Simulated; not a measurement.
## Charge state +1 of H_i (bond centre, by F) in YF3 (Pnma)

How does the lattice of YF3 (Pnma) respond to H_i (bond centre, by F) at charge +1, and which states lie at the filling edge? The model is a cell of 64 host atoms with 1 H put in.

Program: an electronic-structure code. Level of theory: plane-wave PAW DFT, r2SCAN; relaxation and single points of a defect supercell at fixed charge in a uniform background. Results are calculated unless marked as measured.

**1. The structure**

The cell holds 65 atoms: 16 Y, 48 F and 1 H. Cell: a = 9.367 Å, b = 9.367 Å, c = 8.755 Å, α = 90.0°, β = 90.0°, γ = 85.8°. It derives from YF3 (space group Pnma). Nearest the centre at fractional (0.402, 0.348, 0.662): H65 at 0.00 Å, F51 at 1.15 Å, Y37 at 1.15 Å, F58 at 2.28 Å, F41 at 2.28 Å, F47 at 2.30 Å, F63 at 2.30 Å, F56 at 2.72 Å. The cell carries charge +1.

Screening for the image-charge correction: ε∞ = (2.81, 2.74, 2.67), ε0 = (10.69, 10.35, 16.22), computed on the host (DFPT, PBEsol).

The cell's shortest repeat is 8.8 Å.

**2. Relaxing the atoms, r2SCAN**

Each atom starts 0.05 Å or so off its site in a random direction: a symmetric start keeps its symmetry, and would miss off-centre moves and Jahn–Teller distortions. Forces are taken at the zone centre alone. The cell holds 1 electron fewer than the neutral one, with a uniform background that keeps it neutral on the whole.

File qp1.relax/input.yaml:

```yaml
crystal:
  lattice:
    - [6.37501595, 6.86314393, 0.0]
    - [-6.37501595, 6.86314393, 0.0]
    - [0.0, 0.0, 8.75472321]
  atoms:
    - { symbol: "Y", position: [0.19056801, 0.55943199, 0.46906207] }
    - { symbol: "Y", position: [0.69056801, 0.05943199, 0.46906207] }
    - { symbol: "Y", position: [0.05943199, 0.19056801, 0.21906207] }
    - { symbol: "Y", position: [0.55943199, 0.69056801, 0.21906207] }
    - { symbol: "Y", position: [0.44056801, 0.30943199, 0.28093793] }
    - { symbol: "Y", position: [0.94056801, 0.80943199, 0.28093793] }
    - { symbol: "Y", position: [0.30943199, 0.94056801, 0.03093793] }
    - { symbol: "Y", position: [0.80943199, 0.44056801, 0.03093793] }
    - { symbol: F, position: [0.30105187, 0.13576793, 0.1897526] }
    - { symbol: F, position: [0.80105187, 0.63576793, 0.1897526] }
    - { symbol: F, position: [0.44894813, 0.11423207, 0.4397526] }
    - { symbol: F, position: [0.94894813, 0.61423207, 0.4397526] }
    - { symbol: F, position: [0.36423207, 0.69894813, 0.0602474] }
    - { symbol: F, position: [0.86423207, 0.19894813, 0.0602474] }
    - { symbol: F, position: [0.38576793, 0.55105187, 0.3102474] }
    - { symbol: F, position: [0.88576793, 0.05105187, 0.3102474] }
    - { symbol: F, position: [0.38629939, 0.86370061, 0.29414956] }
    - { symbol: F, position: [0.88629939, 0.36370061, 0.29414956] }
    - { symbol: F, position: [0.36370061, 0.38629939, 0.04414956] }
    - { symbol: F, position: [0.86370061, 0.88629939, 0.04414956] }
    - { symbol: F, position: [0.13629939, 0.11370061, 0.45585044] }
    - { symbol: F, position: [0.63629939, 0.61370061, 0.45585044] }
    - { symbol: F, position: [0.11370061, 0.63629939, 0.20585044] }
    - { symbol: F, position: [0.61370061, 0.13629939, 0.20585044] }
    - { symbol: F, position: [0.11423207, 0.94894813, 0.1897526] }
    - { symbol: F, position: [0.61423207, 0.44894813, 0.1897526] }
    - { symbol: F, position: [0.13576793, 0.80105187, 0.4397526] }
    - { symbol: F, position: [0.63576793, 0.30105187, 0.4397526] }
    - { symbol: F, position: [0.05105187, 0.38576793, 0.0602474] }
    - { symbol: F, position: [0.55105187, 0.88576793, 0.0602474] }
    - { symbol: F, position: [0.19894813, 0.36423207, 0.3102474] }
    - { symbol: F, position: [0.69894813, 0.86423207, 0.3102474] }
    - { symbol: "Y", position: [0.19056801, 0.55943199, 0.96906207] }
    - { symbol: "Y", position: [0.69056801, 0.05943199, 0.96906207] }
    - { symbol: "Y", position: [0.05943199, 0.19056801, 0.71906207] }
    - { symbol: "Y", position: [0.55943199, 0.69056801, 0.71906207] }
    - { symbol: "Y", position: [0.44056801, 0.30943199, 0.78093793] }
    - { symbol: "Y", position: [0.94056801, 0.80943199, 0.78093793] }
    - { symbol: "Y", position: [0.30943199, 0.94056801, 0.53093793] }
    - { symbol: "Y", position: [0.80943199, 0.44056801, 0.53093793] }
    - { symbol: F, position: [0.30105187, 0.13576793, 0.6897526] }
    - { symbol: F, position: [0.80105187, 0.63576793, 0.6897526] }
    - { symbol: F, position: [0.44894813, 0.11423207, 0.9397526] }
    - { symbol: F, position: [0.94894813, 0.61423207, 0.9397526] }
    - { symbol: F, position: [0.36423207, 0.69894813, 0.5602474] }
    - { symbol: F, position: [0.86423207, 0.19894813, 0.5602474] }
    - { symbol: F, position: [0.38576793, 0.55105187, 0.8102474] }
    - { symbol: F, position: [0.88576793, 0.05105187, 0.8102474] }
    - { symbol: F, position: [0.38629939, 0.86370061, 0.79414956] }
    - { symbol: F, position: [0.88629939, 0.36370061, 0.79414956] }
    - { symbol: F, position: [0.36370061, 0.38629939, 0.54414956] }
    - { symbol: F, position: [0.86370061, 0.88629939, 0.54414956] }
    - { symbol: F, position: [0.13629939, 0.11370061, 0.95585044] }
    - { symbol: F, position: [0.63629939, 0.61370061, 0.95585044] }
    - { symbol: F, position: [0.11370061, 0.63629939, 0.70585044] }
    - { symbol: F, position: [0.61370061, 0.13629939, 0.70585044] }
    - { symbol: F, position: [0.11423207, 0.94894813, 0.6897526] }
    - { symbol: F, position: [0.61423207, 0.44894813, 0.6897526] }
    - { symbol: F, position: [0.13576793, 0.80105187, 0.9397526] }
    - { symbol: F, position: [0.63576793, 0.30105187, 0.9397526] }
    - { symbol: F, position: [0.05105187, 0.38576793, 0.5602474] }
    - { symbol: F, position: [0.55105187, 0.88576793, 0.5602474] }
    - { symbol: F, position: [0.19894813, 0.36423207, 0.8102474] }
    - { symbol: F, position: [0.69894813, 0.86423207, 0.8102474] }
    - { symbol: H, position: [0.402248, 0.347752, 0.66232] }
  host:
    repeats: [1, 1, 2]
    atoms:
      - { symbol: "Y", position: [0.19056801, 0.55943199, 0.93812415] }
      - { symbol: "Y", position: [0.69056801, 0.05943199, 0.93812415] }
      # ... 30 more atoms of the perfect host
total_charge: 1
basis:
  ecutwfc: 500
  xc_grid: 2
hamiltonian:
  xc: r2scan
kpoints:
  mp_grid: { grid: [1, 1, 1] }
scf:
  occupations: { method: fixed }
  max_iter: 60
output:
  forces: true
  charged_corrections:
    epsilon: [2.81, 2.74, 2.67]
    static_epsilon: [10.69, 10.35, 16.22]
    defect_position: [0.402248, 0.347752, 0.66232]
relax:
  f_tol: 0.02
  max_steps: 80
  random_displacement: { amplitude: 0.05, seed: 4107 }
checkpoint:
  write: "../qp1.relax.run"
  compress: false
  write_wavefunctions: true
  write_every: 100000
```

Launch:

```bash
> dft run input.yaml --threads 4 --pin off --max-ram 6594MiB --backend cpu --events-out ev --progress --plain --runs-dir out
```

Numbers of over 12 decimals in the logs are rounded to 6 here.

The log of the run:

```text
[... repeated set-up lines and file paths are left out, and long positions are rounded to six places ...]
Engine: dft, aarch64-unknown-linux-gnu
Pseudopotentials: kind: paw
Pseudopotential: Y, paw, valence charge 11, recommended cutoff 500 eV (meta_gga), Y.paw
Pseudopotential: F, paw, valence charge 7, recommended cutoff 500 eV (meta_gga), F.paw
Pseudopotential: H, paw, valence charge 1, recommended cutoff 500 eV (meta_gga), H.paw
Functional definition: r2SCAN
  parameter k0 = 0.174
  parameter k1 = 0.065
  parameter a1 = 4.9479
  exchange = r2scan_x(k0 = k0, k1 = k1, a1 = a1)
  correlation = r2scan_c
Crystal: 65 atoms, lattice volume = 766.085 Å³
Basis set: ecut = 500 eV, 19437 PW (Γ), exchange–correlation on 144×144×128 points (8 copies of the dense FFT grid, shifted against one another)
Bands: 321, of which v1, the nominal top of the filled ones, is band 256 counted from 1 (255 counted from 0)
Symmetry: 1 space group operations
k-points: 1
Non-local potential: Y, projectors of the file, l = 0: 3, l = 1: 2, l = 2: 2, l = 3: 1
Non-local potential: F, projectors of the file, l = 0: 2, l = 1: 2, l = 2: 1
Non-local potential: H, projectors of the file, l = 0: 2, l = 1: 1
PAW form: soft (Blöchl's): semilocal exchange-correlation on the pseudo side does not see the compensation charge
PAW frozen core: Y, regenerated for the run's functional (the file was generated under x = pbe(κ = 0.804, μ = 0.219515), c = pbe(β = 0.066725))
PAW frozen core: F, regenerated for the run's functional (the file was generated under x = pbe(κ = 0.804, μ = 0.219515), c = pbe(β = 0.066725))
PAW one-centre angular grid: Y, 590 points (default); XC on 160 Gauss nodes
PAW one-centre angular grid: F, 302 points (default); XC on 160 Gauss nodes
PAW one-centre angular grid: H, 302 points (default); XC on 160 Gauss nodes
Initial density: superposition of atomic densities (neutral atoms scaled as one to the charged cell's electrons: chi_scale 0, normalization atom), corrected by the library's trained network
Initial wavefunctions: pseudopotential atomic-orbital guess
Functional: x = r2scan, c = r2scan; τ floored in thin density (d = 2e-4 eV/Å³)
SCF iter   1: F=—  HF=-100785.268857 eV  |F-HF|=—  |Δ(HF+E_count)|=         —  Δρ=2.27e-2  dr2=5.48e0  dr2_τ=2.05e0  ethr=1.77e-3  ⟨swp⟩=5.0  Hψ=1065  notcnv=0  defer=63
preconditioner: auto → Resta (q_TF=auto, 2.551 Å⁻¹)  ε∞=3.4  [insulator: Δε(μ)=5.858 eV  Ē_g=19.005 eV  n_scr=218 (ndim 8)  ℏωp=29.4 eV  f_vac=0.036  ε∞_Penn≈3.4]
SCF iter   2: F=—  HF=-100784.911857 eV  |F-HF|=—  |Δ(HF+E_count)|=   3.57e-1  Δρ=9.36e-3  dr2=1.06e0  dr2_τ=5.56e-2  ethr=1.07e-3  ⟨swp⟩=3.0  Hψ=587  notcnv=0  defer=63
SCF iter   3: F=—  HF=-100784.599710 eV  |F-HF|=—  |Δ(HF+E_count)|=   3.12e-1  Δρ=3.43e-3  dr2=1.56e-1  dr2_τ=9.94e-3  ethr=2.07e-4  ⟨swp⟩=3.0  Hψ=746  notcnv=0  defer=63
SCF iter   4: F=—  HF=-100784.560237 eV  |F-HF|=—  |Δ(HF+E_count)|=   3.95e-2  Δρ=1.54e-3  dr2=1.26e-2  dr2_τ=1.42e-3  ethr=3.04e-5  ⟨swp⟩=3.0  Hψ=602  notcnv=0  defer=63
SCF iter   5: F=—  HF=-100784.560365 eV  |F-HF|=—  |Δ(HF+E_count)|=   1.28e-4  Δρ=7.47e-4  dr2=2.68e-3  dr2_τ=3.12e-4  ethr=2.46e-6  ⟨swp⟩=3.0  Hψ=745  notcnv=0  defer=63
SCF iter   6: F=—  HF=-100784.561995 eV  |F-HF|=—  |Δ(HF+E_count)|=   1.63e-3  Δρ=1.77e-4  dr2=1.51e-4  dr2_τ=2.08e-5  ethr=5.24e-7  ⟨swp⟩=3.0  Hψ=647  notcnv=0  defer=63
SCF iter   7: F=—  HF=-100784.562036 eV  |F-HF|=—  |Δ(HF+E_count)|=   4.02e-5  Δρ=4.54e-5  dr2=1.55e-5  dr2_τ=1.62e-6  ethr=2.95e-8  ⟨swp⟩=2.0  Hψ=516  notcnv=0  defer=63
SCF iter   8: F=-100784.562035 eV  HF=-100784.562036 eV  |F-HF|=1.01e-6  |Δ(HF+E_count)|=   6.42e-7  Δρ=1.79e-5  dr2=1.87e-6  dr2_τ=1.58e-7  ethr=1.95e-9  ⟨swp⟩=4.0  Hψ=946  notcnv=0
SCF 1 converged in 8 iterations: F = -100784.562035 eV  dr2 = 1.87e-6
  greatest PAW one-centre occupation: 0.996 electrons in one spin orbital (limit 2), on the Y atom at site 1 (counted from 0), in its partial waves of l = 0
relax step   1: F+E_penalty+E_count = -100784.56203520 eV  Δ(F+E_penalty+E_count) = +0.000e0 eV  max|allowed force component| = 2.405e1 eV/Å  Δτ_max = 0.0000 Å  (8 SCF iters, dr2 threshold 1.00e-5 eV, accepted)
[... the SCF cycles and remarks between the steps are left out from here to the last step ...]
relax step   2: F+E_penalty+E_count = -100790.98699236 eV  Δ(F+E_penalty+E_count) = -6.425e0 eV  max|allowed force component| = 1.240e1 eV/Å  Δτ_max = 0.1985 Å  (6 SCF iters, dr2 threshold 1.00e-4 eV, accepted)
relax step   3: F+E_penalty+E_count = -100793.28794983 eV  Δ(F+E_penalty+E_count) = -2.301e0 eV  max|allowed force component| = 3.308e0 eV/Å  Δτ_max = 0.1948 Å  (6 SCF iters, dr2 threshold 1.00e-4 eV, accepted)
relax step   4: F+E_penalty+E_count = -100794.20654711 eV  Δ(F+E_penalty+E_count) = -9.186e-1 eV  max|allowed force component| = 1.061e0 eV/Å  Δτ_max = 0.1990 Å  (6 SCF iters, dr2 threshold 1.00e-4 eV, accepted)
relax step   5: F+E_penalty+E_count = -100794.58711119 eV  Δ(F+E_penalty+E_count) = -3.806e-1 eV  max|allowed force component| = 1.229e0 eV/Å  Δτ_max = 0.1950 Å  (5 SCF iters, dr2 threshold 8.02e-5 eV, accepted)
relax step   6: F+E_penalty+E_count = -100794.95507139 eV  Δ(F+E_penalty+E_count) = -3.680e-1 eV  max|allowed force component| = 2.117e0 eV/Å  Δτ_max = 0.1961 Å  (5 SCF iters, dr2 threshold 1.00e-4 eV, accepted)
relax step   7: F+E_penalty+E_count = -100795.31219290 eV  Δ(F+E_penalty+E_count) = -3.571e-1 eV  max|allowed force component| = 1.781e0 eV/Å  Δτ_max = 0.1928 Å  (5 SCF iters, dr2 threshold 1.00e-4 eV, accepted)
relax step   8: F+E_penalty+E_count = -100795.63131091 eV  Δ(F+E_penalty+E_count) = -3.191e-1 eV  max|allowed force component| = 1.441e0 eV/Å  Δτ_max = 0.1944 Å  (5 SCF iters, dr2 threshold 1.00e-4 eV, accepted)
relax step   9: F+E_penalty+E_count = -100795.87383704 eV  Δ(F+E_penalty+E_count) = -2.425e-1 eV  max|allowed force component| = 1.297e0 eV/Å  Δτ_max = 0.1932 Å  (6 SCF iters, dr2 threshold 1.00e-4 eV, accepted)
relax step  10: F+E_penalty+E_count = -100796.02562613 eV  Δ(F+E_penalty+E_count) = -1.518e-1 eV  max|allowed force component| = 7.144e-1 eV/Å  Δτ_max = 0.2000 Å  (5 SCF iters, dr2 threshold 1.00e-4 eV, accepted)
relax step  11: F+E_penalty+E_count = -100796.11836315 eV  Δ(F+E_penalty+E_count) = -9.274e-2 eV  max|allowed force component| = 4.097e-1 eV/Å  Δτ_max = 0.2000 Å  (5 SCF iters, dr2 threshold 1.00e-4 eV, accepted)
relax step  12: F+E_penalty+E_count = -100796.14121063 eV  Δ(F+E_penalty+E_count) = -2.285e-2 eV  max|allowed force component| = 8.634e-2 eV/Å  Δτ_max = 0.1167 Å  (5 SCF iters, dr2 threshold 5.09e-5 eV, accepted)
relax step  13: F+E_penalty+E_count = -100796.14221871 eV  Δ(F+E_penalty+E_count) = -1.008e-3 eV  max|allowed force component| = 5.675e-2 eV/Å  Δτ_max = 0.0238 Å  (6 SCF iters, dr2 threshold 4.66e-7 eV, accepted)
SCF iter   1: F=—  HF=-100796.138952 eV  |F-HF|=—  |Δ(HF+E_count)|=         —  Δρ=2.63e-4  dr2=2.93e-4  dr2_τ=7.43e-3  ethr=4.25e-7  ⟨swp⟩=5.0  Hψ=750  notcnv=0  defer=63
SCF iter   2: F=—  HF=-100796.140436 eV  |F-HF|=—  |Δ(HF+E_count)|=   1.48e-3  Δρ=1.24e-4  dr2=6.99e-5  dr2_τ=1.02e-5  ethr=5.73e-8  ⟨swp⟩=2.0  Hψ=600  notcnv=0  defer=63
SCF iter   3: F=—  HF=-100796.142560 eV  |F-HF|=—  |Δ(HF+E_count)|=   2.12e-3  Δρ=3.87e-5  dr2=6.34e-6  dr2_τ=1.28e-6  ethr=1.37e-8  ⟨swp⟩=2.0  Hψ=508  notcnv=0  defer=61
SCF iter   4: F=—  HF=-100796.142561 eV  |F-HF|=—  |Δ(HF+E_count)|=   9.04e-7  Δρ=1.34e-5  dr2=8.52e-7  dr2_τ=1.52e-7  ethr=1.24e-9  ⟨swp⟩=2.0  Hψ=516  notcnv=0  defer=61
SCF iter   5: F=—  HF=-100796.142561 eV  |F-HF|=—  |Δ(HF+E_count)|=   2.44e-7  Δρ=5.84e-6  dr2=1.80e-7  dr2_τ=2.36e-8  ethr=1.66e-10  ⟨swp⟩=3.0  Hψ=517  notcnv=0  defer=61
SCF iter   6: F=-100796.142561 eV  HF=-100796.142561 eV  |F-HF|=1.03e-9  |Δ(HF+E_count)|=   1.63e-8  Δρ=1.37e-6  dr2=8.77e-9  dr2_τ=1.10e-9  ethr=1.95e-11  ⟨swp⟩=4.0  Hψ=981  notcnv=0
SCF 14 converged in 6 iterations: F = -100796.142561 eV  dr2 = 8.77e-9
relax step  14: F+E_penalty+E_count = -100796.14256086 eV  Δ(F+E_penalty+E_count) = -3.422e-4 eV  max|allowed force component| = 1.565e-2 eV/Å  Δτ_max = 0.0058 Å  (6 SCF iters, accepted)
NSCF: frozen V_eff on 1 k-points
the band table was solved once a step of the walk had ended and its energy, with any forces and stress, was formed, with the checks that follow a solve (1310 applications of the Hamiltonian). They found nothing against the state; [...]
iter 1 solved again at ethr=1.72e-12 eV; its pass at ethr=3.10e-3 eV (dr2=8.80e-9 eV) is discarded
SCF iter   1: F=—  HF=-100796.142561 eV  |F-HF|=—  |Δ(HF+E_count)|=         —  Δρ=1.37e-6  dr2=8.76e-9  dr2_τ=1.10e-9  ethr=1.72e-12  ⟨swp⟩=3.0  Hψ=1195  notcnv=0
SCF iter   2: F=-100796.142561 eV  HF=-100796.142561 eV  |F-HF|=4.95e-10  |Δ(HF+E_count)|=  6.84e-10  Δρ=6.46e-7  dr2=2.48e-9  dr2_τ=3.27e-10  ethr=1.71e-12  ⟨swp⟩=3.0  Hψ=724  notcnv=0
SCF 15 converged in 2 iterations: F = -100796.142561 eV  dr2 = 2.48e-9
NSCF: frozen V_eff on 1 k-points
the band table was solved once a step of the walk had ended and its energy, with any forces and stress, was formed, with the checks that follow a solve (899 applications of the Hamiltonian). They found nothing against the state; [...]
SCF converged after 2 iterations
Free energy (F): -100796.142561 eV
Harris-Foulkes:  -100796.142561 eV  (|F-HF|=4.95e-10)
Internal energy: -100796.142561 eV  (E = F + TS)
E sigma→0 (E₀):  -100796.142561 eV
Fermi energy:    5.020009 eV
--- Per-component energies (eV) ---
  E_band       = -3059.079947
  E_kinetic    = 14901.010351
  E_local      = -32997.741869  (includes V_loc(G=0)·N_el)
  E_nonlocal   = 4276.523178
  E_hartree    = 11736.251314
  E_xc         = -6538.902438
  E_vxc        = -9185.904436  (∫ρ·V_xc dr)
  E_paw        = -55212.389363  (= ΣΔE_a)
  E_vpaw       = -4124.777195  (= ΣTr[D̂ρ^β])
  E_aug_tail   = 0.049912  (compensation charges beyond the density's cutoff)
  E_vtau       = 599.257367  (kinetic-family band-sum trace: ∫τ·v_τ [+ j·A + Jᵃ·Aᵃ] dr)
  E_ewald      = -36956.973598
  E_core_change = -3.970048  (= ΣΔE_core)
  E_smearing   = -0.000000  (= −TS)
  E_closure    = -0.000000  (closes the sum)
  E_deformation_potential = 16.776734  (in the stress; not in F)
  Σ components = -100796.142561   (vs F -100796.142561, Δ=0.00e0)
--- Forces (eV/Å), atoms counted from 1 ---
  atom   1  Y     -0.00403954     0.00009099    -0.00061510
  atom   2  Y      0.00147653     0.00104353     0.00090882
  [... 8 atoms left out ...]
  atom  11  F     -0.00001459     0.00074774    -0.00048803
  [... 16 atoms left out ...]
  atom  28  F     -0.00325578    -0.00222199     0.00195492
  [... 8 atoms left out ...]
  atom  37  Y     -0.00202050     0.00502485    -0.00987317
  [... 3 atoms left out ...]
  atom  41  F     -0.00006496    -0.00046940    -0.00055946
  [... 5 atoms left out ...]
  atom  47  F      0.00011116     0.00109961    -0.00036296
  [... 3 atoms left out ...]
  atom  51  F     -0.00177791    -0.01562032     0.00496633
  [... 4 atoms left out ...]
  atom  56  F      0.00081945    -0.00016061     0.00008990
  [... 1 atom left out ...]
  atom  58  F      0.00314201    -0.00386620     0.00534091
  [... 4 atoms left out ...]
  atom  63  F     -0.00110286    -0.00119136    -0.00100721
  [... 1 atom left out ...]
  atom  65  H      0.00461299     0.01150273    -0.00496451
  max |Σ_I F_I| component: 3.12e-3 eV/Å
--- Charged-cell corrections in eV (Makov–Payne, q = +1.000 e, ε = [10.690, 10.350, 16.220]) ---
  F (periodic)     = -100796.142561  (uncorrected; the corrections below are reported, never added to it)
  E_corr1          = +0.178796  (monopole, q²α_M/2ε̄L, of the cell on which ε is isotropic)
  F Makov-Payne    = -100795.963765  (F + E_corr1; no measured alignment; for a localised charge, not one spread in a band: unchecked)
  no potential alignment in this run, which stands beside a crystal: run the host's input off dft write-host-input, and read the two finished runs by dft place-levels (neither reads a slab, a wire or a sheet, whose cell leaves a vacuum)
--- Band table (eV) ---
  k-point 0: bands = ["-34.9165", "-34.8831", "-34.8059", "-34.7793", [... 313 left out ...] "15.7760", "15.8230", "15.8349", "15.8444"]
--- Relaxed structure (14 steps of the walk, 14 accepted, 0 SCFs on fresh bases) ---
  F+E_penalty+E_count = -100796.14256086 eV   max|allowed force component| = 1.565e-2 eV/Å
  atoms:
    - { symbol: Y, position: [0.185290, 0.565320, 0.463364] }
    - { symbol: Y, position: [0.688760, 0.058854, 0.473968] }
    [... 8 atoms left out ...]
    - { symbol: F, position: [0.447168, 0.116554, 0.441403] }
    [... 16 atoms left out ...]
    - { symbol: F, position: [0.636832, 0.301124, 0.435764] }
    [... 8 atoms left out ...]
    - { symbol: Y, position: [0.432044, 0.297264, 0.808757] }
    [... 3 atoms left out ...]
    - { symbol: F, position: [0.300334, 0.137997, 0.692351] }
    [... 5 atoms left out ...]
    - { symbol: F, position: [0.385150, 0.545208, 0.813533] }
    [... 3 atoms left out ...]
    - { symbol: F, position: [0.390664, 0.392527, 0.550380] }
    [... 4 atoms left out ...]
    - { symbol: F, position: [0.607557, 0.137448, 0.711242] }
    [... 1 atom left out ...]
    - { symbol: F, position: [0.594347, 0.444314, 0.672940] }
    [... 4 atoms left out ...]
    - { symbol: F, position: [0.194894, 0.364374, 0.810728] }
    [... 1 atom left out ...]
    - { symbol: H, position: [0.491237, 0.428831, 0.581435] }
```

It took 1.9 min on 4 threads of Arm Neoverse V2, shared host; peak memory 1.4 GiB.

Step by step:

```csv
step,energy less that of the first step (eV),largest force component (eV/Å)
1,0.0000,24.0454
2,-6.4250,12.3965
3,-8.7259,3.3078
4,-9.6445,1.0613
5,-10.0251,1.2289
6,-10.3930,2.1174
7,-10.7502,1.7810
8,-11.0693,1.4414
9,-11.3118,1.2973
10,-11.4636,0.7144
11,-11.5563,0.4097
12,-11.5792,0.0863
13,-11.5802,0.0568
14,-11.5805,0.0157
```

The atoms that moved most (Å, from the sites as typed, ahead of the random displacement, the mean shift of all atoms taken out):

```csv
atom,dx,dy,dz,length
H65,0.049,1.167,-0.714,1.369
Y37,0.021,-0.142,0.237,0.278
F51,0.130,0.228,0.048,0.267
F58,-0.099,-0.169,-0.153,0.248
F31,0.082,0.020,0.100,0.131
F43,0.048,-0.047,0.105,0.125
Y5,0.067,-0.023,-0.084,0.110
Y1,-0.073,0.004,-0.056,0.092
```

The largest force component ends at 0.0157 eV/Å, within the tolerance of 0.02 eV/Å. The energy fell by 11.58 eV, counted from the randomly displaced start.

Neighbours of H65 at the end:

```csv
atom,distance (Å)
F51,1.060
F58,1.271
F28,2.163
Y37,2.426
F47,2.479
F22,2.491
F45,2.702
F15,2.736
```

Among the atoms that came to bonding distance: F58–H65 1.27 Å (from 2.28).

(Part 1 of 2 ends here.)

[Logs are printed without paths, hosts, clocks, repeated set-up lines and the standing remarks that a program may print on its own settings, such as how far it seeks lower states.]

[Hosts, paths, dates, database ids (printed as entryN), source tags and the programs' standing remarks are cut or masked in the printed files.]

[A defect's name tells the site on which it was built; relaxed atoms can leave that site.]

[For some hosts the program warned that the k-mesh of the response run may be too coarse for force constants and the static dielectric constant; such warnings are not shown here.]
